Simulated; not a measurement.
**Bands, cutoff and cost in G0W0 for ZrBrN (layers cut from the bulk crystal)**

Aim: see how the G0W0 gap of ZrBrN (layers cut from the bulk crystal) on PBE moves with empty bands and screening cutoff, and what each rung costs.

Main program and level: unnamed code; G0W0 on PBE, plane waves, PAW.

## 1. The structure

The cell holds 6 atoms: 2 Br, 2 Zr and 2 N. Its edges and angles: a = 3.635 Å, b = 3.635 Å, c = 36.300 Å, α = 90.0°, β = 90.0°, γ = 120.0°. It derives from ZrBrN. Vacuum lies along c.

The structure was relaxed with PBE-D3(BJ). The runs that relaxed it are not among those shown. The default PAW set here is soft_2. Its files were made with PBE. The Coulomb interaction is cut off across the vacuum.

## 2. 117 empty bands, screening to 25 eV

G0W0 replaces the xc potential by the self-energy, built once from these orbitals. Only a window of levels is corrected, while the sums run over the empty bands that the input names.

File input.yaml:

```yaml
crystal:
  lattice:
    - [3.6348908642, 1.0e-10, 0.0]
    - [-1.8174454322, 3.1479078283, 0.0]
    - [0.0, 0.0, 36.3]
  atoms:
    - { symbol: Br, position: [0.6076301933, 0.3923698067, 0.4095455104] }
    - { symbol: Zr, position: [0.9409635267, 0.0590364733, 0.4642049077] }
    - { symbol: "N", position: [0.27429686, 0.72570314, 0.4761187423] }
    - { symbol: "N", position: [0.9409635267, 0.0590364733, 0.5238812577] }
    - { symbol: Zr, position: [0.27429686, 0.72570314, 0.5357950923] }
    - { symbol: Br, position: [0.6076301933, 0.3923698067, 0.5904544896] }
  periodic: [true, true, false]
kpoints:
  mp_grid: { grid: [6, 6, 1] }
hamiltonian:
  xc: pbe
scf:
  occupations: { method: fixed }
gw:
  n_empty_bands: 117
  ecut_chi: 25
  qp_bands: [v2, c2]
  qp_kpoints: band_edges
  screening: { model: contour_deformation }
```

The run is started by

```sh
$ dft run input.yaml --threads 4 --pin off --max-ram 17510MiB --backend cpu --events-out ev --progress --plain --runs-dir out
```

Numbers of over 12 decimals in the logs are rounded to 6 here.

The log of the run:

```text
Engine: dft, aarch64-unknown-linux-gnu
Pseudopotentials: kind: paw
Pseudopotential: Br, paw, valence charge 7, recommended cutoff 420 eV (normal), Br.paw
Pseudopotential: Zr, paw, valence charge 12, recommended cutoff 420 eV (normal), Zr.paw
Pseudopotential: N, paw, valence charge 5, recommended cutoff 420 eV (normal), N.paw
Functional definition: PBE
  parameter kappa = 0.804
  parameter beta = 0.066725
  exchange = pbe_x(kappa = kappa, mu = beta*pi^2/3)
  correlation = pbe_c(beta = beta)
Crystal: 6 atoms, lattice volume = 415.356 Å³
Basis set: ecut = 420 eV, 7993 PW (Γ)
Bands: 30, of which v1, the nominal top of the filled ones, is band 24 counted from 1 (23 counted from 0)
Symmetry: 12 space group operations
Space group: P-3m1 (ITA 164), of the structure as read, at distance tolerance 7.5e-5 Å
k-points: 7 of 36
Non-local potential: Br, projectors of the file, l = 0: 2, l = 1: 2, l = 2: 2
Non-local potential: Zr, projectors of the file, l = 0: 3, l = 1: 2, l = 2: 2, l = 3: 2
Non-local potential: N, projectors of the file, l = 0: 2, l = 1: 2, l = 2: 1
PAW form: soft (Blöchl's): semilocal exchange-correlation on the pseudo side does not see the compensation charge
PAW one-centre angular grid: Br, 110 points (default); XC on 64 Gauss nodes
PAW one-centre angular grid: Zr, 590 points (default); XC on 64 Gauss nodes
PAW one-centre angular grid: N, 110 points (default); XC on 64 Gauss nodes
Initial density: superposition of atomic densities (neutral atoms: chi_scale 0, normalization atom), corrected by the library's trained network
Initial wavefunctions: pseudopotential atomic-orbital guess
Functional: x = pbe(κ = 0.804, μ = 0.219515), c = pbe(β = 0.066725)
SCF iter   1: F=—  HF=-14711.938189 eV  |F-HF|=—  |Δ(HF+E_count)|=         —  Δρ=1.58e-3  dr2=9.42e-3  ethr=1.77e-3  ⟨swp⟩=7.3  Hψ=1163  notcnv=0  defer=27
preconditioner: auto → Resta (q_TF=auto, 1.904 Å⁻¹)  ε∞=2.3  [insulator: Δε(μ)=1.663 eV  Ē_g=9.146 eV  n_scr=22 (ndim 8)  ℏωp=10.3 eV  f_vac=0.718  ε∞_Penn≈2.3  vacuum switching on, ρ_ref=6.1e-3 e/Å³]
SCF iter   2: F=—  HF=-14711.941699 eV  |F-HF|=—  |Δ(HF+E_count)|=   3.51e-3  Δρ=8.54e-4  dr2=1.88e-3  ethr=1.96e-5  ⟨swp⟩=4.9  Hψ=669  notcnv=0  defer=28
SCF iter   3: F=—  HF=-14711.942882 eV  |F-HF|=—  |Δ(HF+E_count)|=   1.18e-3  Δρ=4.82e-4  dr2=6.45e-4  ethr=3.91e-6  ⟨swp⟩=2.3  Hψ=336  notcnv=0  defer=28
SCF iter   4: F=—  HF=-14711.943751 eV  |F-HF|=—  |Δ(HF+E_count)|=   8.69e-4  Δρ=1.44e-4  dr2=1.08e-4  ethr=1.34e-6  ⟨swp⟩=3.1  Hψ=455  notcnv=0  defer=28
SCF iter   5: F=—  HF=-14711.943814 eV  |F-HF|=—  |Δ(HF+E_count)|=   6.24e-5  Δρ=3.54e-5  dr2=6.70e-6  ethr=2.24e-7  ⟨swp⟩=3.3  Hψ=433  notcnv=0  defer=28
SCF iter   6: F=—  HF=-14711.943817 eV  |F-HF|=—  |Δ(HF+E_count)|=   3.35e-6  Δρ=1.00e-5  dr2=7.95e-7  ethr=1.40e-8  ⟨swp⟩=3.4  Hψ=470  notcnv=0  defer=27
SCF iter   7: F=-14711.943818 eV  HF=-14711.943818 eV  |F-HF|=1.10e-7  |Δ(HF+E_count)|=   7.30e-7  Δρ=3.52e-6  dr2=3.60e-8  ethr=2.08e-10  ⟨swp⟩=18.6  Hψ=1323  notcnv=0
SCF 1 converged in 7 iterations: F = -14711.943818 eV  dr2 = 3.60e-8
  greatest PAW one-centre occupation: 0.995 electrons in one spin orbital (limit 2), on the Zr atom at site 4 (counted from 0), in its partial waves of l = 0
NSCF: frozen V_eff on 7 k-points
G₀W₀ screening: q 1/7
[... further progress lines ...]
SCF converged after 7 iterations
Free energy (F): -14711.943818 eV
Harris-Foulkes:  -14711.943818 eV  (|F-HF|=1.10e-7)
Internal energy: -14711.943818 eV  (E = F + TS)
E sigma→0 (E₀):  -14711.943818 eV
Fermi energy:    -6.302826 eV
--- Per-component energies (eV) ---
  E_band       = -976.668761
  E_kinetic    = 1199.173257
  E_local      = -123607.584266  (includes V_loc(G=0)·N_el)
  E_nonlocal   = 386.877264
  E_hartree    = 61005.574782
  E_xc         = -976.317382
  E_vxc        = -746.771718  (∫ρ·V_xc dr)
  E_paw        = -10653.916299  (= ΣΔE_a)
  E_vpaw       = -219.483688  (= ΣTr[D̂ρ^β])
  E_aug_tail   = 0.000248  (compensation charges beyond the density's cutoff)
  E_ewald      = 57934.248578
  E_smearing   = -0.000000  (= −TS)
  E_closure    = 0.000000  (closes the sum)
  Σ components = -14711.943818   (vs F -14711.943818, Δ=0.00e0)
--- Band table (eV; the first three rows and the last of 7) ---
  k-point 0: bands = [... 20 lower, -6.8901, -6.7753, -6.7753, -6.3028, -3.5777, -3.5777, -2.8943, -2.5291, ... 2 higher]
  k-point 1: bands = [... 20 lower, -7.7307, -7.2483, -6.9907, -6.4277, -3.3894, -3.2849, -2.7627, -2.3381, ... 2 higher]
  k-point 2: bands = [... 20 lower, -7.8173, -7.7352, -7.3521, -6.9261, -3.1051, -2.8062, -2.3859, -2.0420, ... 2 higher]
  k-point 6: bands = [... 20 lower, -8.4936, -7.7457, -7.7457, -6.6580, -4.6089, -3.5025, -1.8596, -1.8596, ... 2 higher]
--- G₀W₀: contour deformation, 6 samples at zero and on the imaginary axis and 2 off it, 36 q-points, 117 empty bands' worth ---
  eigenvalues of the whole cell's RPA ε∞ on this k-mesh (on a slab, of 1 + 4πα/V) = 1.2112, 2.4922, 2.4922; static W/v taken at q = 0 is 0.561723
  gw.qp_kpoints: band_edges: 7 of 7 stored k-points solved, in 1 pass; an edge of the gap read off the rows below is read off those points alone
    ik  band        ε_KS         Σx   Σc(E_QP)       V_xc       Z   E_QP_lin       E_QP  E_QP is
     0    23     -6.7753   -20.3344     2.8455   -17.0197  0.7866    -7.2484    -7.2445  root
     0    24     -6.3028   -20.1685     2.8544   -17.3932  0.7810    -6.2239    -6.2237  root
     0    25     -3.5777   -10.5525    -4.3087   -16.5319  0.7853    -1.8449    -1.9070  root
     0    26     -3.5777   -10.5525    -4.3087   -16.5319  0.7853    -1.8449    -1.9070  root
     1    23     -6.9907   -20.1349     2.8500   -16.8306  0.7835    -7.4487    -7.4450  root
     1    24     -6.4277   -20.2344     2.8076   -17.4341  0.7806    -6.4204    -6.4204  root
     1    25     -3.3894   -11.0354    -4.1912   -16.8920  0.7839    -1.6603    -1.7240  root
     1    26     -3.2849   -10.8938    -3.9744   -16.4690  0.7869    -1.6287    -1.6841  root
     2    23     -7.3521   -20.2024     2.9863   -16.9032  0.7761    -7.6668    -7.6650  root
     2    24     -6.9261   -20.3227     3.0194   -17.2652  0.7751    -6.9643    -6.9643  root
     2    25     -3.1051   -11.3464    -4.2259   -17.2655  0.7805    -1.3401    -1.4120  root
     2    26     -2.8062   -11.1362    -3.9594   -16.6985  0.7824    -1.1414    -1.2033  root
     3    23     -7.2543   -21.3449     3.2885   -18.2688  0.7689    -7.0426    -7.0419  root
     3    24     -7.1169   -20.7190     3.2131   -17.5557  0.7701    -7.0671    -7.0671  root
     3    25     -3.1211   -10.6205    -3.7589   -15.8634  0.7887    -1.5891    -1.6371  root
     3    26     -2.9336   -11.3036    -4.4505   -17.4864  0.7757    -1.1163    -1.2013  root
     4    23     -7.4476   -19.9266     2.9848   -16.4574  0.7771    -7.9366    -7.9321  root
     4    24     -6.7280   -20.4028     2.9615   -17.3726  0.7778    -6.7967    -6.7966  root
     4    25     -3.3811   -10.9970    -4.0898   -16.7282  0.7853    -1.6791    -1.7398  root
     4    26     -2.7707   -11.4527    -4.0053   -17.0981  0.7798    -1.0639    -1.1306  root
     5    23     -7.3753   -20.5879     3.2014   -17.4012  0.7680    -7.3606    -7.3606  root
     5    24     -6.9442   -21.1378     3.2051   -18.0440  0.7732    -6.8331    -6.8328  root
     5    25     -3.8994   -11.0979    -3.6544   -16.2941  0.7916    -2.3122    -2.3577  root
     5    26     -2.9452   -10.8041    -4.1728   -16.6034  0.7822    -1.2557    -1.3186  root
     6    23     -7.7457   -20.3635     3.3132   -16.9004  0.7629    -7.8961    -7.8956  root
     6    24     -6.6580   -21.5266     3.2607   -18.4660  0.7756    -6.4584    -6.4578  root
     6    25     -4.6089   -11.3088    -3.2891   -16.0488  0.7981    -3.1226    -3.1581  root
     6    26     -3.5025   -10.4896    -4.0762   -16.1467  0.7895    -1.8688    -1.9215  root
```

Elapsed: 36 s, on 4 threads of Arm Neoverse V1, shared host; peak memory 1 GiB; 2.3 min of CPU time.

Numbers from this step:

- bands summed: 141
- plane waves in the screening matrix: 143
- q-points in the mesh: 36
- G0W0 gap on the mesh: 3.066 eV
- k of the valence top: 0, 0, 0
- k of the conduction bottom: 0.3333, 0.3333, 0
- starting gap on the mesh: 1.694 eV
- Z at the valence top: 0.7810
- Z at the conduction bottom: 0.7981
- least direct G0W0 gap on the computed points: 3.300 eV

The gap on the mesh goes from 1.69 eV to 3.07 eV, a correction of +1.37 eV. Between the two edge states, bare exchange in place of the xc potential would open the gap by 7.52 eV, and correlation takes back 6.14 eV.

## 3. 284 empty bands, screening to 45 eV

Another rung: the empty bands reach about as high as the screening cutoff, so the two stay in balance.

input.yaml: that of step 2 with these lines changed.

```diff
@@ -19,5 +19,6 @@
   occupations: { method: fixed }
+  convergence: { dr2_threshold: 1.0e-10 }
 gw:
-  n_empty_bands: 117
-  ecut_chi: 25
+  n_empty_bands: 284
+  ecut_chi: 45.0
   qp_bands: [v2, c2]
```

The log of the run:

```text
[...]
Crystal: 6 atoms, lattice volume = 415.356 Å³
Basis set: ecut = 420 eV, 7993 PW (Γ)
Bands: 30, of which v1, the nominal top of the filled ones, is band 24 counted from 1 (23 counted from 0)
Symmetry: 12 space group operations
[...]
k-points: 7 of 36
[...]
SCF iter   1: F=—  HF=-14711.938189 eV  |F-HF|=—  |Δ(HF+E_count)|=         —  Δρ=1.58e-3  dr2=9.42e-3  ethr=1.77e-3  ⟨swp⟩=7.3  Hψ=1163  notcnv=0  defer=27
[...]
SCF iter   9: F=-14711.943818 eV  HF=-14711.943818 eV  |F-HF|=1.98e-10  |Δ(HF+E_count)|=  6.53e-10  Δρ=1.17e-7  dr2=6.05e-11  ethr=1.00e-12  ⟨swp⟩=20.7  Hψ=1267  notcnv=0
SCF 1 converged in 9 iterations: F = -14711.943818 eV  dr2 = 6.05e-11
[...]
NSCF: frozen V_eff on 7 k-points
G₀W₀ screening: q 1/7
[... further progress lines ...]
SCF converged after 9 iterations
Free energy (F): -14711.943818 eV
[...]
Internal energy: -14711.943818 eV  (E = F + TS)
E sigma→0 (E₀):  -14711.943818 eV
Fermi energy:    -6.302484 eV
[...]
--- Band table (eV; the first three rows and the last of 7) ---
  k-point 0: bands = [... 20 lower, -6.8898, -6.7750, -6.7750, -6.3025, -3.5773, -3.5773, -2.8939, -2.5287, ... 2 higher]
  k-point 1: bands = [... 20 lower, -7.7303, -7.2479, -6.9903, -6.4274, -3.3890, -3.2845, -2.7623, -2.3378, ... 2 higher]
  k-point 2: bands = [... 20 lower, -7.8170, -7.7349, -7.3518, -6.9258, -3.1047, -2.8058, -2.3855, -2.0416, ... 2 higher]
  k-point 6: bands = [... 20 lower, -8.4932, -7.7453, -7.7453, -6.6577, -4.6085, -3.5021, -1.8593, -1.8593, ... 2 higher]
[...]
0    23     -6.7750   -20.3344     2.6479   -17.0197  0.7774    -7.4497    -7.4417  root
     0    24     -6.3025   -20.1686     2.7260   -17.3932  0.7664    -6.3519    -6.3519  root
     0    25     -3.5773   -10.5524    -4.7078   -16.5319  0.7782    -2.2737    -2.3057  root
     0    26     -3.5773   -10.5524    -4.7078   -16.5319  0.7782    -2.2737    -2.3057  root
     1    23     -6.9903   -20.1350     2.6557   -16.8306  0.7744    -7.6466    -7.6389  root
     1    24     -6.4274   -20.2344     2.6494   -17.4341  0.7674    -6.5787    -6.5783  root
     1    25     -3.3890   -11.0354    -4.5850   -16.8920  0.7764    -2.0847    -2.1174  root
     1    26     -3.2845   -10.8938    -4.3279   -16.4690  0.7787    -2.0070    -2.0372  root
[...]
6    23     -7.7453   -20.3636     3.1648   -16.9004  0.7516    -8.0455    -8.0437  root
     6    24     -6.6577   -21.5266     3.1472   -18.4660  0.7604    -6.5712    -6.5710  root
     6    25     -4.6085   -11.3088    -3.5920   -16.0488  0.7896    -3.4407    -3.4605  root
     6    26     -3.5021   -10.4895    -4.4579   -16.1467  0.7821    -2.2751    -2.3028  root
```

Elapsed: 92 s, on 4 threads; peak memory 1.9 GiB.

This step gave:

* bands summed: 308
* plane waves in the screening matrix: 237
* q-points in the mesh: 36
* G0W0 gap on the mesh: 2.891 eV
* k of the valence top: 0, 0, 0
* k of the conduction bottom: 0.3333, 0.3333, 0
* starting gap on the mesh: 1.694 eV
* Z at the valence top: 0.7664
* Z at the conduction bottom: 0.7896
* least direct G0W0 gap on the computed points: 3.110 eV

Against the run with 6×6×1 mesh, 117 empty bands, screening to 25 eV, the gap moves by −0.17 eV.

## 4. The runs together

Times are wall times on 4 threads of Arm Neoverse V1, shared host, good to a factor of about two.

```tsv
mesh	files	frequency	bands summed	cutoff (eV)	start (eV)	G0W0 (eV)	time	host memory (GiB)
6×6×1	default PAW	contour deformation	141	25	1.694	3.066	36 s	1.0
6×6×1	default PAW	contour deformation	308	45	1.694	2.891	92 s	1.9
```

The parts of the quasiparticle energy at the two band edges (eV; QP = start + Σx + Σc − Vxc):

```tsv
run	edge	start	Σx	Σc	Vxc	Z	QP
141 bands	valence top	-6.30	-20.17	2.85	-17.39	0.78	-6.22
141 bands	conduction bottom	-4.61	-11.31	-3.29	-16.05	0.80	-3.16
308 bands	valence top	-6.30	-20.17	2.73	-17.39	0.77	-6.35
308 bands	conduction bottom	-4.61	-11.31	-3.59	-16.05	0.79	-3.46
```

## 5. Outcome

| Quantity | Value |
| --- | --- |
| 141 bands, 25 eV | 3.066 eV |
| 308 bands, 45 eV | 2.891 eV |
| estimated limit in bands and cutoff | 2.74 eV |
| mesh and start | 6×6×1, PBE |

In words: A line in one over the bands through the two rungs gives 2.74 eV, −0.15 eV from the top rung; with two points alone it is an unchecked estimate. The rungs stand 0.32 eV (141 bands) and 0.15 eV (308 bands) from it. From 141 to 308 bands the gap moves by −0.17 eV while the time grows 2.5-fold. Σc changes by −0.13 eV at the valence top and −0.30 eV at the conduction bottom, so the conduction edge carries most of the change. The 6×6×1 mesh misses a band edge: over a band path and its finer mesh (run apart) the PBE gap is 1.66 eV, so the G0W0 gap over the zone may lie about 0.03 eV below its value on the mesh. The mesh in the plane is coarse for a sheet; gap and any exciton binding can still move on denser ones. The many-body steps are scalar-relativistic: spin-orbit coupling is not in them.

[Paths, hosts, dates, memory and timing lines, banners, echoed tables and standing remarks are left out of the program output.]

[Logs are printed without paths, hosts, clocks, repeated set-up lines and the standing remarks that a program may print on its own settings, such as how far it seeks lower states.]

[Runs of the session that timed out or met a known fault of the program may be left out.]

[Cells called generated may have been cut or substituted from an entry of the Crystallography Open Database or the Materials Project.]

[Hosts, paths, dates, database ids (printed as entryN), source tags and the programs' standing remarks are cut or masked in the printed files.]
